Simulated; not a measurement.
**InSbSe3 (model structure): what the settings do to the optical spectrum**

How far do the settings move the optical read-outs of InSbSe3 (model structure)? The structure is a model built here, which may or may not match a known phase.

Calculated with an electronic-structure code; DFT, PBE, plane-wave PAW, default files, scalar-relativistic, independent-particle optical response without local fields.

### Step 1. Set-up

The cell holds 5 atoms: 1 Sb, 1 In and 3 Se. Cell: a = 4.069 Å, b = 4.069 Å, c = 37.045 Å, α = 90.0°, β = 90.0°, γ = 60.0°. All Bi replaced by Sb in a single layer of InBiSe3. Vacuum lies along c. The height across the vacuum is the one that the program set for its solve, not the one typed.

### Step 2. Relaxation

The structure was built or cut out here, so it is relaxed before any spectrum is computed.

This step: DFT, PBE, plane-wave PAW, default files, scalar-relativistic, relaxation.

File input.yaml:

```yaml
crystal:
  lattice:
    - [4.06922514, 0.0, 0.0]
    - [2.03461258, 3.52405235, 0.0]
    - [0.0, 0.0, 22.70622217]
  atoms:
    - { symbol: Sb, position: [0.33333333, 0.33333333, 0.4233143] }
    - { symbol: In, position: [0.66666667, 0.66666667, 0.58913336] }
    - { symbol: Se, position: [0.0, 0.0, 0.51010379] }
    - { symbol: Se, position: [0.66666667, 0.66666667, 0.35416657] }
    - { symbol: Se, position: [0.33333333, 0.33333333, 0.64583343] }
  periodic: [true, true, false]
kpoints:
  mp_grid: { grid: [8, 8, 1] }
scf:
  occupations: { method: fermi_dirac, width: 0.05 }
hamiltonian:
  xc: pbe
  pseudopotentials: { kind: paw }
output:
  forces: true
  stress: true
relax:
  f_tol: 0.02
  max_steps: 50
  cell: {}
```

Run with:

```bash
> dft run input.yaml --threads 4 --pin off --max-ram 8192MiB --backend cpu --events-out ev --progress --plain --runs-dir out
```

Numbers of over 12 decimals in the logs are rounded to 6 here.

The program printed:

```text
[...]
cell:  # Å, volume = 527.5324 Å³
    - [4.055017, -5.753343958795625e-9, 0]
    - [2.027509, 3.511748, 0]
    - [0, 0, 37.045305]
  atoms:
    - { symbol: Sb, position: [0.333333, 0.333333, 0.259895] }
    - { symbol: In, position: [0.666667, 0.666667, 0.360612] }
    - { symbol: Se, position: [0, -6.514916595583251e-19, 0.310984] }
    - { symbol: Se, position: [0.666667, 0.666667, 0.218285] }
    - { symbol: Se, position: [0.333333, 0.333333, 0.396376] }
[key lines of the parts left out:]
SCF converged after 8 iterations
Free energy (F): -28491.470434 eV
Fermi energy:    -5.232213 eV
P = ½ c Tr σ = -0.0312 N/m
```

The job ended after 28 s (4 threads of Intel Xeon Platinum 8175M at 2.50GHz (Skylake/Cascade Lake), shared host; peak memory 1.1 GiB).

With the open boundary the program solves in a cell lengthened to 37.0 Å along the normal; volumes below are of that cell.

Step by step:

```
step  energy less that of the first step (eV)  largest force component (eV/Å)  volume (Å³)
   1                                   0.0000                          0.3748       531.24
   2                                   0.0164                          0.4592       526.41
   3                                  -0.0224                          0.0299       528.27
   4                                  -0.0226                          0.0107       527.53
  5*                                  -0.0225                          0.0106       527.53
```

Relaxation steps marked * repeat the geometry before them on a plane-wave basis chosen anew for their cell, so energy and pressure can jump there. Relaxation step 2 was tried and not accepted.

The run keeps the 6 symmetry operations that it works with, so distortions that break them were not tested.

```
cell as run  before  after  change
      a (Å)   4.069  4.055  -0.3 %
      b (Å)   4.069  4.055  -0.3 %
```

The atoms that moved most (Å, along periodic axes as changes of fractional coordinates times the final cell, across vacuum about the mean position):

```
atom     dx     dy      dz  length
 Se3  0.000  0.000  -0.062   0.062
 Se4  0.000  0.000   0.045   0.045
 Se5  0.000  0.000   0.019   0.019
 In2  0.000  0.000  -0.018   0.018
 Sb1  0.000  0.000   0.016   0.016
```

The relaxed structure:

```cif
data_structure
_symmetry_space_group_name_H-M 'P 1'
_symmetry_Int_Tables_number 1
_cell_length_a 4.0550
_cell_length_b 4.0550
_cell_length_c 37.0453
_cell_angle_alpha 90.000
_cell_angle_beta 90.000
_cell_angle_gamma 60.000
_cell_volume 527.53
loop_
_atom_site_label
_atom_site_type_symbol
_atom_site_fract_x
_atom_site_fract_y
_atom_site_fract_z
_atom_site_occupancy
Sb1 Sb 0.33333 0.33333 0.25989 1
In2 In 0.66667 0.66667 0.36061 1
Se3 Se 0.00000 0.00000 0.31098 1
Se4 Se 0.66667 0.66667 0.21828 1
Se5 Se 0.33333 0.33333 0.39638 1
```

The relaxation ends with a largest force component of 0.011 eV/Å.

### Step 3. Spectrum

With the density converged, the vertical transitions are summed over the zone.

This step: DFT, PBE, plane-wave PAW, default files, scalar-relativistic, independent-particle optical response without local fields.

File input.yaml:

```yaml
crystal:
  lattice:
    - [4.0550170625, -5.8e-09, 0.0]
    - [2.0275085363, 3.5117477861, 0.0]
    - [0.0, 0.0, 37.0453050456]
  atoms:
    - { symbol: Sb, position: [0.3333333333, 0.3333333333, 0.2598948098] }
    - { symbol: In, position: [0.6666666667, 0.6666666667, 0.3606115209] }
    - { symbol: Se, position: [0.0, 0.0, 0.3109838436] }
    - { symbol: Se, position: [0.6666666667, 0.6666666667, 0.2182845112] }
    - { symbol: Se, position: [0.3333333333, 0.3333333333, 0.3963757266] }
  periodic: [true, true, false]
kpoints:
  mp_grid: { grid: [8, 8, 1] }
scf:
  occupations: { method: fixed }
hamiltonian:
  xc: pbe
  pseudopotentials: { kind: paw }
output:
  optics:
    e_range: [0, 15]
    de: 0.05
    sigma: 0.05
    nscf_kmesh: { grid: [12, 12, 1] }
    bands: { spectra_wanted_up_to: 15 }
```

The program printed:

```text
[...]
Crystal: 5 atoms, lattice volume = 527.532 Å³
Basis set: ecut = 420 eV, 10299 PW (Γ)
Bands: 46, of which v1, the nominal top of the filled ones, is band 38 counted from 1 (37 counted from 0)
[...]
k-points: 10 of 64 (time reversal used)
[...]
SCF 1 converged in 12 iterations: F = -28491.470477 eV  dr2 = 7.98e-12
[...]
SCF converged after 12 iterations
Free energy (F): -28491.470477 eV
[...]
Fermi energy:    -5.658914 eV
[...]
(head of the table of spectra)
# eps_inf(xx yy zz) = 5.473381 5.473381 4.209936
# eps_inf_bands = all
# eps_inf_summed_bands(xx yy zz) = 5.450006 5.450006 4.186515
# eps_inf_completed(xx yy zz) = 5.473381 5.473381 4.209936
# k_sum = mesh_cells
# eps2_relative_error = 0.0008
# eps_inf_relative_error = 0.0038
# f_sum_n_eff(xx yy zz) = 32.035215 32.035215 31.984664 of n_electrons = 76.000000
# f_sum_n_eff_momentum_only(xx yy zz) = 26.939699 26.939699 26.890475
# n_bands = 132
# n_bands_set_by = photon_energy
# valid_up_to_ev = 22.086651
# evaluated_top_ev = 71.150000
# all_electron_strengths = true
# band_completion = completed
# lanczos_steps = 6
# wanted_up_to_ev = 15.000000
# change_inside_cells = 0.0004 (estimated)
```

Wall time 2 min (4 threads); peak memory 2.2 GiB.

Numbers from this step:

| Quantity | Value |
| --- | --- |
| static polarisability along x | 13.19 Å |
| onset (0.5 % absorbance, or the direct gap if higher) | 1.232 eV |
| strongest absorbance peak | 3.091 eV |
| peak absorbance | 38.42 % |
| least direct gap on the mesh | 1.232 eV |
| bands summed | 132 |
| spectra valid up to | 22.09 eV |
| program's estimate of the k-sum error in Im epsilon | 0.08 % |
| electrons in the f-sum | 32.04 |

The absorbance of the free sheet, E ∥ x or y has structure finer than the step of the table below, so its rows give means over 0.5 eV, whole bins alone (the curve runs from 0 to 15 eV). Peaks (eV: height): 1.70: 20.5, 2.45: 21.4, 3.10: 38.3, 3.85: 25.4, 5.40: 17.9, 7.50: 20.7.

The absorbance of the free sheet, E ∥ x or y by photon energy; means over each step:

```
photon energy (eV)  absorbance of the free sheet, E ∥ x or y (%)
               0.5                                             0
               1.0                                        0.0863
               1.5                                          11.7
               2.0                                          14.2
               2.5                                          16.4
               3.0                                          26.6
               3.5                                          22.2
               4.0                                          17.9
               4.5                                          15.0
               5.0                                          9.96
               5.5                                          12.7
               6.0                                          10.0
               6.5                                          10.2
               7.0                                          13.0
               7.5                                          16.6
               8.0                                          14.2
               8.5                                          11.3
               9.0                                          9.36
               9.5                                          8.51
              10.0                                          7.95
              10.5                                          6.88
              11.0                                          6.70
              11.5                                          6.33
              12.0                                          5.57
              12.5                                          5.07
              13.0                                          4.60
              13.5                                          4.19
              14.0                                          3.93
              14.5                                          3.34
```

### Step 4. Sum at the mesh points, 10×10×1

How good is the plain sum over mesh points?

input.yaml, as its differences from that of step 3:

```diff
@@ -24,3 +24,4 @@
     sigma: 0.05
-    nscf_kmesh: { grid: [12, 12, 1] }
+    nscf_kmesh: { grid: [10, 10, 1] }
+    kdotp_interpolation: "off"
     bands: { spectra_wanted_up_to: 15 }
```

The program printed:

```text
[...]
Crystal: 5 atoms, lattice volume = 527.532 Å³
Basis set: ecut = 420 eV, 10299 PW (Γ)
Bands: 46, of which v1, the nominal top of the filled ones, is band 38 counted from 1 (37 counted from 0)
[...]
k-points: 10 of 64 (time reversal used)
[...]
SCF 1 converged in 12 iterations: F = -28491.470477 eV  dr2 = 7.98e-12
[...]
SCF converged after 12 iterations
Free energy (F): -28491.470477 eV
[...]
Fermi energy:    -5.658914 eV
[...]
(head of the table of spectra)
# eps_inf(xx yy zz) = 5.450818 5.450818 4.210307
# eps_inf_bands = all
# eps_inf_summed_bands(xx yy zz) = 5.427503 5.427503 4.186889
# eps_inf_completed(xx yy zz) = 5.450818 5.450818 4.210307
# k_sum = mesh_points (output.optics.kdotp_interpolation: off)
# eps_inf_relative_error = 0.0058
# f_sum_n_eff(xx yy zz) = 32.055528 32.055528 31.985500 of n_electrons = 76.000000
# f_sum_n_eff_momentum_only(xx yy zz) = 26.968376 26.968376 26.891002
# n_bands = 132
# n_bands_set_by = photon_energy
# valid_up_to_ev = 22.102654
# evaluated_top_ev = 71.000000
# all_electron_strengths = true
# band_completion = completed
# lanczos_steps = 6
# wanted_up_to_ev = 15.000000
```

The job ended after 51 s (4 threads; peak memory 2 GiB; 3.3 min of CPU time).

Numbers from this step:

- static polarisability along x: 13.12 Å
- spectra valid up to: 22.10 eV
- electrons in the f-sum: 32.06

The sum runs over mesh points 0.18 Å⁻¹ apart with no interpolation, so peaks are partly noise of the mesh and static values carry its error.

The absorbance of the free sheet has structure finer than the step of the table below, so its rows give means over 0.5 eV, whole bins alone (the curve runs from 0 to 15 eV). Peaks (eV: height): base run 1.70: 20.5, 2.45: 21.4, 3.10: 38.3, 3.85: 25.4, 5.40: 17.9, 7.50: 20.7; sum at the mesh points, 10×10×1 1.85: 28.2, 2.35: 27.4, 2.65: 22.5, 3.05: 43.6, 3.25: 23.3, 3.40: 28.9, 3.85: 27.0.

The runs together. Table of absorbance of the free sheet by photon energy; means over each step:

```
photon energy (eV)  base run (%)  sum at the mesh points, 10×10×1 (%)
               0.5             0                                    0
               1.0        0.0863                              0.00434
               1.5          11.7                                 11.0
               2.0          14.2                                 12.1
               2.5          16.4                                 17.7
               3.0          26.6                                 24.6
               3.5          22.2                                 22.0
               4.0          17.9                                 18.3
               4.5          15.0                                 14.7
               5.0          9.96                                 10.5
               5.5          12.7                                 12.1
               6.0          10.0                                 9.80
               6.5          10.2                                 10.4
               7.0          13.0                                 13.0
               7.5          16.6                                 15.3
               8.0          14.2                                 15.1
               8.5          11.3                                 11.9
               9.0          9.36                                 8.37
               9.5          8.51                                 8.25
              10.0          7.95                                 8.26
              10.5          6.88                                 6.73
              11.0          6.70                                 6.76
              11.5          6.33                                 6.36
              12.0          5.57                                 5.59
              12.5          5.07                                 5.03
              13.0          4.60                                 4.78
              13.5          4.19                                 4.07
              14.0          3.93                                 3.79
              14.5          3.34                                 3.44
```

The static polarisability goes from 13.2 to 13.1 Å and the least direct gap stays at 1.23 eV, in 43 % of the base run's time.

### Step 5. Line width, 0.03 eV

Only the lines' width or shape changes, not the transitions.

input.yaml, as its differences from that of step 4:

```diff
@@ -23,5 +23,4 @@
     de: 0.05
-    sigma: 0.05
-    nscf_kmesh: { grid: [10, 10, 1] }
-    kdotp_interpolation: "off"
+    sigma: 0.03
+    nscf_kmesh: { grid: [12, 12, 1] }
     bands: { spectra_wanted_up_to: 15 }
```

The program printed:

```text
[...]
Crystal: 5 atoms, lattice volume = 527.532 Å³
Basis set: ecut = 420 eV, 10299 PW (Γ)
Bands: 46, of which v1, the nominal top of the filled ones, is band 38 counted from 1 (37 counted from 0)
[...]
k-points: 10 of 64 (time reversal used)
[...]
SCF 1 converged in 12 iterations: F = -28491.470477 eV  dr2 = 7.98e-12
[...]
SCF converged after 12 iterations
Free energy (F): -28491.470477 eV
[...]
Fermi energy:    -5.658914 eV
[...]
(head of the table of spectra)
# eps_inf(xx yy zz) = 5.472670 5.472670 4.209614
# eps_inf_bands = all
# eps_inf_summed_bands(xx yy zz) = 5.449150 5.449150 4.186017
# eps_inf_completed(xx yy zz) = 5.472670 5.472670 4.209614
# k_sum = mesh_cells
# eps2_relative_error = 0.0010
# eps_inf_relative_error = 0.0038
# f_sum_n_eff(xx yy zz) = 31.937832 31.937832 31.882911 of n_electrons = 76.000000
# f_sum_n_eff_momentum_only(xx yy zz) = 26.903287 26.903287 26.848898
# n_bands = 131
# n_bands_set_by = photon_energy
# valid_up_to_ev = 22.029506
# evaluated_top_ev = 70.950000
# all_electron_strengths = true
# band_completion = completed
# lanczos_steps = 6
# wanted_up_to_ev = 15.000000
# change_inside_cells = 0.0004 (estimated)
```

It took 2 min on 4 threads; peak memory 2.2 GiB.

Read-outs, printed or worked out from the files:

| Property | Result |
| --- | --- |
| static polarisability along x | 13.19 Å |
| onset (0.5 % absorbance, or the direct gap if higher) | 1.245 eV |
| strongest absorbance peak | 3.092 eV |
| peak absorbance | 39.62 % |
| bands summed | 131 |
| spectra valid up to | 22.03 eV |
| program's estimate of the k-sum error in Im epsilon | 0.1 % |
| electrons in the f-sum | 31.94 |

The absorbance of the free sheet has structure finer than the step of the table below, so its rows give means over 0.5 eV, whole bins alone (the curve runs from 0 to 15 eV). Peaks (eV: height): base run 1.70: 20.5, 2.45: 21.4, 3.10: 38.3, 3.85: 25.4, 5.40: 17.9, 7.50: 20.7; line width, 0.03 eV 1.70: 21.4, 2.45: 21.7, 3.10: 39.5, 3.85: 26.6, 4.45: 20.1, 5.45: 18.8, 7.50: 21.4.

The runs together. Table of absorbance of the free sheet by photon energy; means over each step:

```
photon energy (eV)  base run (%)  line width, 0.03 eV (%)
               0.5             0                        0
               1.0        0.0863                   0.0279
               1.5          11.7                     11.7
               2.0          14.2                     14.1
               2.5          16.4                     16.4
               3.0          26.6                     26.4
               3.5          22.2                     22.2
               4.0          17.9                     17.8
               4.5          15.0                     14.9
               5.0          9.96                     9.93
               5.5          12.7                     12.6
               6.0          10.0                     10.0
               6.5          10.2                     10.2
               7.0          13.0                     13.1
               7.5          16.6                     16.6
               8.0          14.2                     14.2
               8.5          11.3                     11.3
               9.0          9.36                     9.36
               9.5          8.51                     8.52
              10.0          7.95                     7.94
              10.5          6.88                     6.87
              11.0          6.70                     6.70
              11.5          6.33                     6.33
              12.0          5.57                     5.57
              12.5          5.07                     5.07
              13.0          4.60                     4.61
              13.5          4.19                     4.18
              14.0          3.93                     3.93
              14.5          3.34                     3.34
```

The static polarisability stays at 13.2 Å, the least direct gap stays at 1.23 eV, the onset goes from 1.23 to 1.25 eV and the strongest peak stays at 3.09 eV, at about the same cost.

### Step 6. One more variant

In this try the input is made faulty on purpose, to show what that does.

input.yaml, as its differences from that of step 5:

```diff
@@ -16,2 +16,4 @@
   occupations: { method: fixed }
+  n_extra_bands: 1
+  max_iter: 60
 hamiltonian:
@@ -23,4 +25,4 @@
     de: 0.05
-    sigma: 0.03
+    sigma: 0.05
     nscf_kmesh: { grid: [12, 12, 1] }
-    bands: { spectra_wanted_up_to: 15 }
+    bands: scf
```

The program printed:

```text
[...]
Crystal: 5 atoms, lattice volume = 527.532 Å³
Basis set: ecut = 420 eV, 10299 PW (Γ)
Bands: 39, of which v1, the nominal top of the filled ones, is band 38 counted from 1 (37 counted from 0)
Symmetry: 6 space group operations
[...]
k-points: 10 of 64 (time reversal used)
[...]
SCF iter   1: F=—  HF=-28491.476442 eV  |F-HF|=—  |Δ(HF+E_count)|=         —  Δρ=9.26e-4  dr2=1.34e-2  ethr=1.77e-3  ⟨swp⟩=6.6  Hψ=1540  notcnv=0
[...]
SCF iter  15: F=-28491.470477 eV  HF=-28491.470477 eV  |F-HF|=0.00e0  |Δ(HF+E_count)|=  1.46e-11  Δρ=8.73e-9  dr2=1.89e-12  ethr=1.00e-12  ⟨swp⟩=4.0  Hψ=1046  notcnv=0
SCF 1 converged in 15 iterations: F = -28491.470477 eV  dr2 = 1.89e-12
[...]
NSCF: frozen V_eff on 19 k-points
[...]
SCF converged after 15 iterations
Free energy (F): -28491.470477 eV
[...]
Internal energy: -28491.470477 eV  (E = F + TS)
E sigma→0 (E₀):  -28491.470477 eV
Fermi energy:    -5.658913 eV
[...]
--- Band table (eV; the first three rows and the last of 10) ---
  k-point 0: bands = [... 34 lower, -6.6988, -6.2322, -6.2322, -6.1426, -4.9109]
  k-point 1: bands = [... 34 lower, -6.8060, -6.7480, -6.2662, -5.7095, -4.4050]
  k-point 2: bands = [... 34 lower, -7.1604, -6.7086, -6.3698, -6.2034, -4.2512]
  k-point 9: bands = [... 34 lower, -7.8160, -7.5679, -6.8807, -5.8666, -4.2746]
```

It took 2.1 min on 4 threads; peak memory 1.4 GiB; 7.7 min of CPU time.

Reading the cycles: dr2 is the Hartree energy of the density residual (eV), the measure of convergence; HF is the Harris–Foulkes estimate of the energy, which meets the free energy F at convergence.

The run finished. A setting was moved off its sound value on purpose, so it serves as a test and not as the result.

The fault put into the input: too few empty bands for the window (output.optics.bands = "scf" and scf.n_extra_bands = 1).

The cure is to go back to the base run's input.

[end of part 1 of 2]

[Logs are printed without paths, hosts, clocks, repeated set-up lines and the standing remarks that a program may print on its own settings, such as how far it seeks lower states.]

[Hosts, paths, dates, database ids (printed as entryN), source tags and the programs' standing remarks are cut or masked in the printed files.]
